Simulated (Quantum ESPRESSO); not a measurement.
# Fe2As: parallel and opposed starts, part 2 of 3

Does Fe2As prefer parallel or opposed moments, or none?

Quantum ESPRESSO 7.5; PBE; plane waves with GBRV 1.5 PBE potentials, no spin-orbit coupling.

So far, absolute magnetization (μB): step 2 (run 1, typed as ferro ++++) 7.35.

The database entry behind the starting cell is an old determination (1935), so it need not match the best structure at ambient conditions.

### 3. Run 2 (antiferro +−+−)

File pw.in:

```
&CONTROL
  calculation = 'scf'
  prefix = 'pwscf'
  outdir = './tmp'
  pseudo_dir = './pseudo'
  disk_io = 'nowf'
/
&SYSTEM
  ibrav = 0
  celldm(1) = 8
  nat = 6
  ntyp = 3
  ecutwfc = 40
  ecutrho = 280
  nbnd = 48
  occupations = 'smearing'
  smearing = 'fd'
  degauss = 0.00367493
  nspin = 2
  starting_magnetization(1) = 0.175
  starting_magnetization(2) = -0.175
  starting_magnetization(3) = 0
/
&ELECTRONS
  conv_thr = 1.2d-08
  electron_maxstep = 150
  mixing_beta = 0.3
/
ATOMIC_SPECIES
Fe1    55.8450 fe_pbe_v1.5.uspp.F.UPF
Fe2    55.8450 fe_pbe_v1.5.uspp.F.UPF
As     74.9216 as_pbe_v1.uspp.F.UPF
CELL_PARAMETERS alat
   0.8567545817522    0.0000000000000    0.0000000000000
   0.0000000000000    0.8567545817522    0.0000000000000
   0.0000000000000    0.0000000000000    1.4109167677987
ATOMIC_POSITIONS crystal
Fe1     0.0000000000    0.0000000000    0.0000000000
Fe2     0.5000000000    0.5000000000    0.0000000000
Fe1     0.0000000000    0.5000000000    0.3300000000
Fe2     0.5000000000    0.0000000000    0.6700000000
As      0.0000000000    0.5000000000    0.7350000000
As      0.5000000000    0.0000000000    0.2650000000
K_POINTS automatic
8 8 8 0 0 0
```

The run is started by

```sh
OMP_NUM_THREADS=1 mpirun -n 4 pw.x -nk 4 -in pw.in > pw.out
```

Output:

```text
[banner, memory and clock lines left out]
Program PWSCF v.7.5 starts

     Message from routine setup:
     using ibrav=0 with symmetry is DISCOURAGED, use correct ibrav instead

     bravais-lattice index     =            0
     lattice parameter (alat)  =       8.0000  a.u.
     unit-cell volume          =     530.2543 (a.u.)^3
     number of atoms/cell      =            6
     number of atomic types    =            3
     number of electrons       =        74.00
     number of Kohn-Sham states=           48
     kinetic-energy cutoff     =      40.0000  Ry
     charge density cutoff     =     280.0000  Ry
     scf convergence threshold =      1.2E-08
     mixing beta               =       0.3000
     number of iterations used =            8  plain     mixing
     Exchange-correlation= SLA  PW   PBE  PBE
                           (   1   4   3   4   0   0   0)

     celldm(1)=   8.000000  celldm(2)=   0.000000  celldm(3)=   0.000000
     celldm(4)=   0.000000  celldm(5)=   0.000000  celldm(6)=   0.000000

     crystal axes: (cart. coord. in units of alat)
               a(1) = (   0.856755   0.000000   0.000000 )
               a(2) = (   0.000000   0.856755   0.000000 )
               a(3) = (   0.000000   0.000000   1.410917 )

     reciprocal axes: (cart. coord. in units 2 pi/alat)
               b(1) = (  1.167195  0.000000  0.000000 )
               b(2) = (  0.000000  1.167195  0.000000 )
               b(3) = (  0.000000  0.000000  0.708759 )

     PseudoPot. # 1 for Fe read from file:
     fe_pbe_v1.5.uspp.F.UPF
     Pseudo is Ultrasoft + core correction, Zval = 16.0

     PseudoPot. # 2 for Fe read from file:
     fe_pbe_v1.5.uspp.F.UPF
     Pseudo is Ultrasoft + core correction, Zval = 16.0

     PseudoPot. # 3 for As read from file:
     as_pbe_v1.uspp.F.UPF
     Pseudo is Ultrasoft + core correction, Zval =  5.0

     atomic species   valence    mass     pseudopotential
     Fe1              16.00    55.84500     Fe( 1.00)
     Fe2              16.00    55.84500     Fe( 1.00)
     As                5.00    74.92160     As( 1.00)

     Starting magnetic structure
     atomic species   magnetization
     Fe1             0.175
     Fe2            -0.175
     As              0.000

      4 Sym. Ops. (no inversion) found

   Cartesian axes

     site n.     atom                  positions (alat units)
         1        Fe1    tau(   1) = (   0.0000000   0.0000000   0.0000000  )
         2        Fe2    tau(   2) = (   0.4283773   0.4283773   0.0000000  )
         3        Fe1    tau(   3) = (   0.0000000   0.4283773   0.4656025  )
         4        Fe2    tau(   4) = (   0.4283773   0.0000000   0.9453142  )
         5        As     tau(   5) = (   0.0000000   0.4283773   1.0370238  )
         6        As     tau(   6) = (   0.4283773   0.0000000   0.3738929  )

     number of k points=   125  Fermi-Dirac smearing, width (Ry)=  0.0037

     Number of k-points >= 100: set verbosity='high' to print them.

     Dense  grid:    41941 G-vectors     FFT dimensions: (  40,  40,  64)

     Smooth grid:    18133 G-vectors     FFT dimensions: (  27,  27,  45)

     Check: negative core charge=   -0.000032
     Generating pointlists ...
     new r_m :   0.2345 (alat units)  1.8764 (a.u.) for type    1
     new r_m :   0.2345 (alat units)  1.8764 (a.u.) for type    2
     new r_m :   0.2345 (alat units)  1.8764 (a.u.) for type    3

     Initial potential from superposition of free atoms

     starting charge      69.9995, renormalised to      74.0000
     Starting wfcs are   60 randomized atomic wfcs

     Self-consistent Calculation

     iteration #  1     ecut=    40.00 Ry     beta= 0.30
     Davidson diagonalization with overlap
     ethr =  1.00E-02,  avg # of iterations =  2.5

     total energy              =   -1079.87845588 Ry
     estimated scf accuracy    <       7.51127462 Ry

     total magnetization       =     0.00 Bohr mag/cell
     absolute magnetization    =     8.75 Bohr mag/cell

     iteration #  2     ecut=    40.00 Ry     beta= 0.30
     Davidson diagonalization with overlap
     ethr =  1.00E-02,  avg # of iterations =  2.7

     total energy              =   -1079.21842833 Ry
     estimated scf accuracy    <      28.86294536 Ry

     total magnetization       =    -0.00 Bohr mag/cell
     absolute magnetization    =     5.28 Bohr mag/cell

     [... further iterations left out ...]

     iteration # 35     ecut=    40.00 Ry     beta= 0.30
     Davidson diagonalization with overlap
     ethr =  4.44E-11,  avg # of iterations =  2.8

     total energy              =   -1081.91345796 Ry
     estimated scf accuracy    <       0.00000002 Ry

     total magnetization       =    -0.00 Bohr mag/cell
     absolute magnetization    =     7.41 Bohr mag/cell

     iteration # 36     ecut=    40.00 Ry     beta= 0.30
     Davidson diagonalization with overlap
     ethr =  3.03E-11,  avg # of iterations =  3.1

     Magnetic moment per site  (integrated on atomic sphere of radius R)
     atom   1 (R=0.235)  charge= 14.3870  magn=  1.0612
     atom   2 (R=0.235)  charge= 14.3869  magn= -1.0623
     atom   3 (R=0.235)  charge= 14.1996  magn=  2.3838
     atom   4 (R=0.235)  charge= 14.1996  magn= -2.3838
     atom   5 (R=0.235)  charge=  2.6625  magn= -0.0187
     atom   6 (R=0.235)  charge=  2.6625  magn=  0.0187

     End of self-consistent calculation

     Number of k-points >= 100: set verbosity='high' to print the bands.

     the Fermi energy is    15.4511 ev

!    total energy              =   -1081.91345802 Ry
     estimated scf accuracy    <          7.3E-09 Ry
     smearing contrib. (-TS)   =      -0.00501660 Ry
     internal energy E=F+TS    =   -1081.90844142 Ry

     The total energy is F=E-TS. E is the sum of the following terms:
     one-electron contribution =    -627.08831479 Ry
     hartree contribution      =     352.97010905 Ry
     xc contribution           =    -180.39607141 Ry
     ewald contribution        =    -627.39416427 Ry

     total magnetization       =    -0.00 Bohr mag/cell
     absolute magnetization    =     7.40 Bohr mag/cell

     convergence has been achieved in  36 iterations
```

The job ended after 6.7 min (4 MPI ranks of Arm Neoverse V1, shared host; peak memory 0.85 GiB; 27 min of CPU time).

Spin moment in the atom's sphere by atom:

```csv
atom,spin moment in the atom's sphere (μB)
Fe1,1.06
Fe2,-1.06
Fe3,2.38
Fe4,-2.38
As5,-0.02
As6,0.02
```

This step gave:

- smearing term TS: 0.06825 eV
- magnetization: 0 μB
- absolute magnetization: 7.404 μB
- final state: antiferromagnetic

Spin density in the ac plane at fractional y = 0.000, with atoms of Fe and As within 0.2 Å of it.

Values in e/Å³, 23 rows by 14 columns, each cell a mean:
```
 1.7  0.9  0.3  0.1  0.0  0.0  0.0  0.0  0.0  0.0  0.0  0.1  0.4  1.1
 0.7  0.4  0.1  0.1  0.0  0.0  0.0  0.0  0.0  0.0  0.0  0.1  0.2  0.5
 0.2  0.1  0.1  0.0  0.0  0.0  0.0  0.0  0.0  0.0  0.0  0.0  0.1  0.1
 0.0  0.0  0.0  0.0  0.0  0.0 -0.1 -0.1 -0.1  0.0  0.0  0.0  0.0  0.0
 0.0  0.0  0.0  0.0 -0.1 -0.2 -0.3 -0.3 -0.3 -0.1  0.0  0.0  0.0  0.0
 0.0  0.0  0.0  0.0 -0.2 -0.6 -1.4 -1.8 -1.2 -0.4 -0.1  0.0  0.0  0.0
 0.0  0.0  0.0 -0.1 -0.3 -1.3 -3.4 -4.4 -2.9 -0.8 -0.2 -0.1  0.0  0.0
 0.0  0.0  0.0 -0.1 -0.3 -1.5 -3.9 -5.0 -3.2 -0.9 -0.2 -0.1  0.0  0.0
 0.0  0.0  0.0 -0.1 -0.2 -0.9 -2.3 -3.1 -1.9 -0.6 -0.2 -0.1  0.0  0.0
 0.0  0.0  0.0  0.0 -0.1 -0.3 -0.7 -0.9 -0.6 -0.3 -0.1  0.0  0.0  0.0
 0.0  0.0  0.0  0.0  0.0 -0.1 -0.1 -0.1 -0.1 -0.1  0.0  0.0  0.0  0.0
 0.0  0.0  0.0  0.0  0.0  0.0  0.0  0.0  0.0  0.0  0.0  0.0  0.0  0.0
 0.0  0.0  0.0  0.0  0.0  0.0  0.0  0.0  0.0  0.0  0.0  0.0  0.0  0.0
 0.0  0.0  0.0  0.0  0.0  0.0  0.0  0.0  0.0  0.0  0.0  0.0  0.0  0.0
 0.0  0.0  0.0  0.0  0.0  0.0  0.0  0.0  0.0  0.0  0.0  0.0  0.0  0.0
 0.0  0.0  0.0  0.0  0.0  0.0  0.0  0.0  0.0  0.0  0.0  0.0  0.0  0.0
 0.0  0.0  0.0  0.0  0.0  0.0  0.0  0.0  0.0  0.0  0.0  0.0  0.0  0.0
 0.0  0.0  0.0  0.0  0.0  0.0  0.0  0.0  0.0  0.0  0.0  0.0  0.0  0.0
 0.0  0.0  0.0  0.0  0.0  0.0  0.0  0.0  0.0  0.0  0.0  0.0  0.0  0.0
 0.1  0.1  0.0  0.0  0.0  0.0  0.0  0.0  0.0  0.0  0.0  0.0  0.0  0.1
 0.5  0.3  0.1  0.0  0.0  0.0  0.0  0.0  0.0  0.0  0.0  0.0  0.1  0.3
 1.5  0.8  0.2  0.1  0.0  0.0  0.0  0.0  0.0  0.0  0.0  0.1  0.3  1.0
 2.2  1.2  0.3  0.1  0.0  0.0  0.0  0.0  0.0  0.0  0.0  0.1  0.5  1.4
```
Columns run along a (3.6 Å), rows up along c (6.0 Å). Atoms in or near the plane, at fractional coordinates: Fe at (0.00, 0.00), Fe at (0.50, 0.67), As at (0.50, 0.26).

Valence density in the ac plane at fractional y = 0.000, with atoms of Fe and As within 0.2 Å of it. It is the smooth field of the valence electrons, not physical close to the nuclei.

Ten steps, logarithmic in the rise over the least value, from '_' (0 e/Å³) to '@' (22 e/Å³), each cell a mean:
```
@@@@**--....______....==##@@
%%##==::....______....::++##
==--::..................--==
::..........::::............
..........--====--::........
____....--++##%%##==::....__
____....==##@@@@@@**--..____
______..==%%@@@@@@##--..____
______..--**%%@@%%++::..____
______..::==****++--..______
________..::----::....______
________....::::::....______
________....::::::....______
______....::::::::::....____
______..::::::..::::::..____
____....::....--..::::....__
____..::::..--++::..::....__
......::::..::--..::::::....
......::::::....::::::::....
----::::::::::::::::::::::--
##**==::::::::::::::::::==**
@@%%**--............::--##@@
@@@@##--............::==%%@@
```
Columns run along a (3.6 Å), rows up along c (6.0 Å). Atoms in or near the plane, at fractional coordinates: Fe at (0.00, 0.00), Fe at (0.50, 0.67), As at (0.50, 0.26).

### 4. Start 3: antiferro q=(0,1/2,1/2) +−+−+−−+

The cell is doubled to 12 atoms to hold this order. The wavevector q is in fractions of the reciprocal vectors of the crystal's primitive cell, as the cells of these inputs are built from it; moments change sign between cells as cos(2π q·R).

File pw.in:

```
&CONTROL
  calculation = 'scf'
  prefix = 'pwscf'
  outdir = './tmp'
  pseudo_dir = './pseudo'
  disk_io = 'nowf'
/
&SYSTEM
  ibrav = 0
  celldm(1) = 8
  nat = 12
  ntyp = 3
  ecutwfc = 40
  ecutrho = 280
  nbnd = 92
  occupations = 'smearing'
  smearing = 'fd'
  degauss = 0.00367493
  nspin = 2
  starting_magnetization(1) = 0.175
  starting_magnetization(2) = -0.175
  starting_magnetization(3) = 0
/
&ELECTRONS
  conv_thr = 2.4d-08
  electron_maxstep = 150
  mixing_beta = 0.3
/
ATOMIC_SPECIES
Fe1    55.8450 fe_pbe_v1.5.uspp.F.UPF
Fe2    55.8450 fe_pbe_v1.5.uspp.F.UPF
As     74.9216 as_pbe_v1.uspp.F.UPF
CELL_PARAMETERS alat
   0.8567545817522    0.0000000000000    0.0000000000000
   0.0000000000000    1.7135091635044    0.0000000000000
   0.0000000000000    0.8567545817522    1.4109167677987
ATOMIC_POSITIONS crystal
Fe1     0.0000000000    0.0000000000    0.0000000000
Fe2     0.0000000000    0.5000000000    0.0000000000
Fe1     0.5000000000    0.2500000000    0.0000000000
Fe2     0.5000000000    0.7500000000    0.0000000000
Fe1     0.0000000000    0.0850000000    0.3300000000
Fe2     0.0000000000    0.5850000000    0.3300000000
Fe2     0.5000000000    0.6650000000    0.6700000000
Fe1     0.5000000000    0.1650000000    0.6700000000
As      0.0000000000    0.8825000000    0.7350000000
As      0.0000000000    0.3825000000    0.7350000000
As      0.5000000000    0.8675000000    0.2650000000
As      0.5000000000    0.3675000000    0.2650000000
K_POINTS automatic
8 4 8 0 0 0
```

Output:

```text
     [... lines left out ...]
Program PWSCF v.7.5 starts
     [... lines left out ...]
     number of atoms/cell      =           12
     [... lines left out ...]
     number of electrons       =       148.00
     number of Kohn-Sham states=           92
     kinetic-energy cutoff     =      40.0000  Ry
     charge density cutoff     =     280.0000  Ry
     scf convergence threshold =      2.4E-08
     [... lines left out ...]
      4 Sym. Ops., with inversion, found ( 2 have fractional translation)
     [... lines left out ...]
     number of k points=    90  Fermi-Dirac smearing, width (Ry)=  0.0037
     [... lines left out ...]
     iteration # 22     ecut=    40.00 Ry     beta= 0.30
     [... lines left out ...]
     Magnetic moment per site  (integrated on atomic sphere of radius R)
     atom   1 (R=0.235)  charge= 14.3777  magn=  1.6244
     atom   2 (R=0.235)  charge= 14.3777  magn= -1.6243
     atom   3 (R=0.235)  charge= 14.3777  magn=  1.6244
     atom   4 (R=0.235)  charge= 14.3777  magn= -1.6243
     atom   5 (R=0.235)  charge= 14.2026  magn=  2.4272
     atom   6 (R=0.235)  charge= 14.2027  magn= -2.4272
     atom   7 (R=0.235)  charge= 14.2027  magn= -2.4272
     atom   8 (R=0.235)  charge= 14.2026  magn=  2.4272
     atom   9 (R=0.235)  charge=  2.6654  magn=  0.0003
     atom  10 (R=0.235)  charge=  2.6654  magn= -0.0003
     atom  11 (R=0.235)  charge=  2.6654  magn= -0.0003
     atom  12 (R=0.235)  charge=  2.6654  magn=  0.0003
     [... lines left out ...]
     the Fermi energy is    15.4294 ev
!    total energy              =   -2163.87408166 Ry
     estimated scf accuracy    <       0.00000002 Ry
     smearing contrib. (-TS)   =      -0.00839354 Ry
     [... lines left out ...]
     total magnetization       =     0.00 Bohr mag/cell
     absolute magnetization    =    17.38 Bohr mag/cell
     convergence has been achieved in  22 iterations
```

Wall time 17 min (4 MPI ranks); peak memory 1.9 GiB.

Spin moment in the atom's sphere by atom:

```csv
atom,spin moment in the atom's sphere (μB)
Fe1,1.62
Fe2,-1.62
Fe3,1.62
Fe4,-1.62
Fe5,2.43
Fe6,-2.43
Fe7,-2.43
Fe8,2.43
As9,0.00
As10,0.00
As11,0.00
As12,0.00
```

This step gave:

```
smearing term TS       : 0.1142 eV
magnetization          : 0 μB
absolute magnetization : 17.38 μB
final state            : antiferromagnetic
```

### 5. Run 4, typed as antiferro q=(0,0,1/2) +−−++−−+

This order needs a doubled cell of 12 atoms.

File pw.in:

```
&CONTROL
  calculation = 'scf'
  prefix = 'pwscf'
  outdir = './tmp'
  pseudo_dir = './pseudo'
  disk_io = 'nowf'
/
&SYSTEM
  ibrav = 0
  celldm(1) = 8
  nat = 12
  ntyp = 3
  ecutwfc = 40
  ecutrho = 280
  nbnd = 92
  occupations = 'smearing'
  smearing = 'fd'
  degauss = 0.00367493
  nspin = 2
  starting_magnetization(1) = 0.175
  starting_magnetization(2) = -0.175
  starting_magnetization(3) = 0
/
&ELECTRONS
  conv_thr = 2.4d-08
  electron_maxstep = 150
  mixing_beta = 0.3
/
ATOMIC_SPECIES
Fe1    55.8450 fe_pbe_v1.5.uspp.F.UPF
Fe2    55.8450 fe_pbe_v1.5.uspp.F.UPF
As     74.9216 as_pbe_v1.uspp.F.UPF
CELL_PARAMETERS alat
   0.8567545817522    0.0000000000000    0.0000000000000
   0.0000000000000    0.8567545817522    0.0000000000000
   0.0000000000000    0.0000000000000    2.8218335355974
ATOMIC_POSITIONS crystal
Fe1     0.0000000000    0.0000000000    0.0000000000
Fe2     0.0000000000    0.0000000000    0.5000000000
Fe2     0.5000000000    0.5000000000    0.0000000000
Fe1     0.5000000000    0.5000000000    0.5000000000
Fe1     0.0000000000    0.5000000000    0.1650000000
Fe2     0.0000000000    0.5000000000    0.6650000000
Fe2     0.5000000000    0.0000000000    0.3350000000
Fe1     0.5000000000    0.0000000000    0.8350000000
As      0.0000000000    0.5000000000    0.3675000000
As      0.0000000000    0.5000000000    0.8675000000
As      0.5000000000    0.0000000000    0.1325000000
As      0.5000000000    0.0000000000    0.6325000000
K_POINTS automatic
8 8 4 0 0 0
```

Output:

```text
     [... lines left out ...]
Program PWSCF v.7.5 starts
     [... lines left out ...]
     number of atoms/cell      =           12
     [... lines left out ...]
     number of electrons       =       148.00
     number of Kohn-Sham states=           92
     kinetic-energy cutoff     =      40.0000  Ry
     charge density cutoff     =     280.0000  Ry
     scf convergence threshold =      2.4E-08
     [... lines left out ...]
      8 Sym. Ops. (no inversion) found
     [... lines left out ...]
     number of k points=    45  Fermi-Dirac smearing, width (Ry)=  0.0037
     [... lines left out ...]
     iteration # 53     ecut=    40.00 Ry     beta= 0.30
     [... lines left out ...]
     Magnetic moment per site  (integrated on atomic sphere of radius R)
     atom   1 (R=0.235)  charge= 14.3792  magn=  1.4801
     atom   2 (R=0.235)  charge= 14.3795  magn= -1.4798
     atom   3 (R=0.235)  charge= 14.3793  magn=  1.4799
     atom   4 (R=0.235)  charge= 14.3795  magn= -1.4796
     atom   5 (R=0.235)  charge= 14.2118  magn=  2.3180
     atom   6 (R=0.235)  charge= 14.2116  magn= -2.3180
     atom   7 (R=0.235)  charge= 14.2116  magn= -2.3180
     atom   8 (R=0.235)  charge= 14.2118  magn=  2.3180
     atom   9 (R=0.235)  charge=  2.6561  magn=  0.0324
     atom  10 (R=0.235)  charge=  2.6564  magn= -0.0324
     atom  11 (R=0.235)  charge=  2.6564  magn= -0.0324
     atom  12 (R=0.235)  charge=  2.6561  magn=  0.0324
     [... lines left out ...]
     the Fermi energy is    15.5091 ev
!    total energy              =   -2163.90070330 Ry
     estimated scf accuracy    <          3.3E-09 Ry
     smearing contrib. (-TS)   =      -0.00810797 Ry
     [... lines left out ...]
     total magnetization       =     0.00 Bohr mag/cell
     absolute magnetization    =    16.30 Bohr mag/cell
     convergence has been achieved in  53 iterations
```

Run time: 19 min. Hardware: 4 MPI ranks; peak memory 1.3 GiB.

Read from the output:

```yaml
smearing_term_ts: 0.1103 eV
magnetization: 0 μB
absolute_magnetization: 16.30 μB
final_state: antiferromagnetic
largest_moment: 2.318 μB
```

The typed signs were not kept.

(Part 2 of 3 ends here.)

[Logs and program files are shortened in this print: banners, set-up blocks, solver, clock and traceback lines can be left out without a mark of their own.]

[Logs are printed without paths, hosts, clocks, repeated set-up lines and the standing remarks that a program may print on its own settings, such as how far it seeks lower states.]

[Hosts, paths, dates, database ids (printed as entryN), source tags and the programs' standing remarks are cut or masked in the printed files.]

[Where a cell is said to come from a database of computed structures, the database is the Materials Project.]
